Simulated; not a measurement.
# Starting-point dependence of the GW gap of Ga2Se3 (Cc), part 2 of 2

One-shot GW is not self-consistent; how far does the start matter for Ga2Se3 (Cc)?

G0W0 on several functionals, plane waves, PAW. Known limits of the many-body steps: not at the basis limit; no spin-orbit coupling; coarse k mesh.

So far. Step 2 (G0W0 on LDA): The gap on the mesh goes from 0.98 eV to 1.94 eV, a correction of +0.96 eV. Between the two edge states, bare exchange in place of the xc potential would open the gap by 6.86 eV, and correlation takes back 5.90 eV. Step 3 (G0W0 on HSE06): Against the run with 2×2×2 mesh, 557 empty bands, screening to 100 eV, PAW set soft_1 files on LDA, the gap moves by +0.67 eV, while the start moved by +1.17 eV.

In doubt: masses and optical values from hybrid runs of this build are listed as unsure (steps 3, 4, 5), which bears on the screening that GW takes from such a start.

### Step 4. G0W0 on PBE0

This step: G0W0 on PBE0, plane waves, PAW; PAW set soft_1.

The input, input.yaml:

```yaml
crystal:
  lattice:
    - [3.33, -5.825, 0.0]
    - [3.33, 5.825, 0.0]
    - [-2.0713146338, 0.0, 6.3297121331]
  atoms:
    - { symbol: Ga, position: [0.2131, 0.7267, 0.9967] }
    - { symbol: Ga, position: [0.7267, 0.2131, 0.4967] }
    - { symbol: Ga, position: [0.5798, 0.4202, 0.0] }
    - { symbol: Ga, position: [0.4202, 0.5798, 0.5] }
    - { symbol: Se, position: [0.6161, 0.1017, 0.1073] }
    - { symbol: Se, position: [0.1017, 0.6161, 0.6073] }
    - { symbol: Se, position: [0.2504, 0.414, 0.1116] }
    - { symbol: Se, position: [0.414, 0.2504, 0.6116] }
    - { symbol: Se, position: [0.9481, 0.7895, 0.1368] }
    - { symbol: Se, position: [0.7895, 0.9481, 0.6368] }
kpoints:
  mp_grid: { grid: [2, 2, 2] }
hamiltonian:
  xc: pbe0
  pseudopotentials: { kind: paw, paw: { folder: soft_1 } }
scf:
  occupations: { method: fixed }
gw:
  n_empty_bands: 557
  ecut_chi: 100
  qp_bands: [v3, c3]
  qp_kpoints: band_edges
  screening: { model: contour_deformation }
```

Started as:

```sh
dft run input.yaml --threads 4 --pin off --max-ram 138240MiB --backend cuda --events-out ev --progress --plain --runs-dir out --devices 1 --max-vram 26GiB
```

Numbers of over 12 decimals in the logs are rounded to 6 here.

What it wrote:

```text
GPUs: using 1 of 1 available (devices: 1).
[...]
GPU FFT provider: cuFFT
GPU libraries: cuBLAS 13.8.2, cuFFT 12.4.0, cuSOLVER 12.3.4
Crystal: 10 atoms, lattice volume = 245.558 Å³
Basis set: ecut = 420 eV, 4803 PW (Γ)
Bands: 89, of which v1, the nominal top of the filled ones, is band 74 counted from 1 (73 counted from 0)
Symmetry: 2 space group operations
[...]
k-points: 6 of 8
[...]
1    72      4.8963   -18.1599     1.7749   -16.4167  0.7945     4.9280     4.9280  root
     1    73      5.4347   -17.8628     1.8466   -16.0273  0.7909     5.4458     5.4458  root
[...]
5    74      4.9566   -17.2011     1.9793   -15.2142  0.7849     4.9490     4.9490  root
     5    75     10.2136    -8.7241    -3.7122   -12.3709  0.8118    10.1481    10.1481  root
     5    76     10.2136    -8.7241    -3.7122   -12.3709  0.8118    10.1481    10.1481  root
     5    77     10.3916    -9.5747    -3.7616   -13.3106  0.8077    10.3658    10.3658  root
[key lines of the parts left out:]
Free energy (F): -47963.357537 eV
Fermi energy:    5.875804 eV
```

It took 71 s on 1 × NVIDIA H100 80GB HBM3 (shared by 3 runs) with 4 threads of AMD EPYC 7R13 (Zen 3), shared host; peak memory 2.1 GiB.

Numbers from this step:

```yaml
bands_summed: 631
rpa_eps_infinity_on_this_mesh_eigenvalues: 6.063, 6.243, 6.410
plane_waves_in_the_screening_matrix: 577
g0w0_gap_on_the_mesh: 2.822 eV
k_of_the_valence_top: 0, 0, 0
k_of_the_conduction_bottom: 0, 0, 0
starting_gap_on_the_mesh: 2.831 eV
least_direct_g0w0_gap_on_the_computed_points: 2.822 eV
```

Against the run with 2×2×2 mesh, 557 empty bands, screening to 100 eV, PAW set soft_1 files on HSE06, the gap moves by +0.21 eV, while the start moved by +0.68 eV.

### Step 5. G0W0 on Hartree-Fock

This step: G0W0 on Hartree-Fock, plane waves, PAW; PAW set soft_1.

Edit input.yaml of step 4 so:

```diff
@@ -19,3 +19,3 @@
 hamiltonian:
-  xc: pbe0
+  xc: hf
   pseudopotentials: { kind: paw, paw: { folder: soft_1 } }
```

What it wrote:

```text
GPUs: using 1 of 1 available (devices: 1).
[...]
GPU FFT provider: cuFFT
GPU libraries: cuBLAS 13.8.2, cuFFT 12.4.0, cuSOLVER 12.3.4
Crystal: 10 atoms, lattice volume = 245.558 Å³
Basis set: ecut = 420 eV, 4803 PW (Γ)
Bands: 89, of which v1, the nominal top of the filled ones, is band 74 counted from 1 (73 counted from 0)
Symmetry: 2 space group operations
[...]
k-points: 6 of 8
[...]
1    72      3.1449   -18.1160     1.3365   -18.0163  0.8768     4.3766     4.3817  root
     1    73      3.6842   -17.9065     1.3573   -17.8140  0.8760     4.9435     4.9490  root
[...]
5    74      3.0893   -17.3637     1.4368   -17.2915  0.8735     4.4469     4.4539  root
     5    75     13.9552    -7.2133    -2.8951    -7.2843  0.8877    11.1552    11.1310  root
     5    76     13.9552    -7.2133    -2.8951    -7.2843  0.8877    11.1552    11.1310  root
     5    77     14.2275    -7.8601    -2.9618    -7.9249  0.8853    11.3564    11.3305  root
[key lines of the parts left out:]
Free energy (F): -47565.033999 eV
Fermi energy:    4.202814 eV
```

Elapsed: 93 s, on 1 × NVIDIA H100 80GB HBM3 (shared by 3 runs) with 4 threads; peak memory 2.1 GiB; 2.2 min of CPU time.

This step gave:

* bands summed: 631
* RPA ε∞ on this mesh (eigenvalues): 2.975, 2.988, 3.074
* plane waves in the screening matrix: 577
* G0W0 gap on the mesh: 4.362 eV
* k of the valence top: 0, 0, 0
* k of the conduction bottom: 0, 0, 0
* starting gap on the mesh: 8.474 eV
* least direct G0W0 gap on the computed points: 4.362 eV

Against the run with 2×2×2 mesh, 557 empty bands, screening to 100 eV, PAW set soft_1 files on PBE0, the gap moves by +1.54 eV, while the start moved by +5.64 eV.

### Step 6. Side by side

All on the 2×2×2 mesh with 557 empty bands and screening to 100 eV. Times are wall times on 1 × NVIDIA H100 80GB HBM3 (shared by 3 runs) with 4 threads of AMD EPYC 7R13 (Zen 3), shared host, good to a factor of about two.

```
       start  starting gap (eV)  shift (eV)  G0W0 gap (eV)  RPA ε∞ (harmonic mean)  Z (valence, conduction)  time
         LDA               0.98       +0.96           1.94                   15.74               0.72, 0.75  14 s
       HSE06               2.15       +0.46           2.61                    7.18               0.78, 0.80  77 s
        PBE0               2.83       −0.01           2.82                    6.24               0.79, 0.81  71 s
Hartree-Fock               8.47       −4.11           4.36                    3.01               0.88, 0.89  93 s
```

How the two edges are built up, in eV (the quasiparticle level is the starting level plus Σx plus Σc less Vxc):

```
         run               edge  start      Σx     Σc     Vxc     Z    QP
         LDA        valence top   6.52  -18.10   2.03  -15.73  0.72  6.19
         LDA  conduction bottom   7.50  -10.37  -3.87  -14.86  0.75  8.13
       HSE06        valence top   6.24  -18.09   1.88  -15.98  0.78  6.01
       HSE06  conduction bottom   8.39   -9.92  -3.71  -13.86  0.80  8.62
        PBE0        valence top   5.88  -18.11   1.77  -16.36  0.79  5.90
        PBE0  conduction bottom   8.71   -9.90  -3.62  -13.54  0.81  8.72
Hartree-Fock        valence top   4.20  -18.09   1.31  -18.00  0.88  5.43
Hartree-Fock  conduction bottom  12.68   -8.86  -2.98   -8.95  0.89  9.79
```

For a hybrid start, Vxc holds its share of exact exchange.

### Step 7. What came out

```yaml
g0w0_lda: 1.94 eV (start 0.98 eV)
g0w0_hse06: 2.61 eV (start 2.15 eV)
g0w0_pbe0: 2.82 eV (start 2.83 eV)
g0w0_hartree_fock: 4.36 eV (start 8.47 eV)
known_limits: not at the basis limit; no spin-orbit coupling; coarse k mesh
```

What this shows: The starting gaps span 7.50 eV and the G0W0 gaps 2.42 eV. Between LDA and Hartree-Fock, 2.42 eV of the 7.50 eV survives, 32 %. Hartree-Fock screens less than LDA (ε∞ 3.01 against 15.74). Of the 2.42 eV by which its G0W0 gap is higher, the correlation part gives +1.61 eV, and exchange with the one-particle terms, which follow the orbitals, +0.81 eV. On Hartree-Fock the correction is negative: that start lies above its own G0W0 value. The smallest correction, −0.01 eV, is on PBE0, the start nearest to reproducing itself. Bands and cutoff are finite, so the gap is not at the basis limit. The miss can reach some tenths of an eV and take either sign; the mesh is an error of its own. The 2×2×2 mesh is coarse for this cell (its supercell is 13 Å along the shortest edge). The RPA ε∞ on it, from the LDA start, is 13.17, 15.16 and 20.51; such meshes misread the long-range screening, most where the gap is narrow. The program warns that the mesh is coarse for exact exchange, which bears on the hybrid start's gap. The many-body steps are scalar-relativistic: spin-orbit coupling is not in them.

[Paths, hosts, dates, memory and timing lines, banners, echoed tables and standing remarks are left out of the program output.]

[Logs are printed without paths, hosts, clocks, repeated set-up lines and the standing remarks that a program may print on its own settings, such as how far it seeks lower states.]

[Runs of the session that timed out or met a known fault of the program may be left out.]

[Cells called generated may have been cut or substituted from an entry of the Crystallography Open Database or the Materials Project.]

[Hosts, paths, dates, database ids (printed as entryN), source tags and the programs' standing remarks are cut or masked in the printed files.]
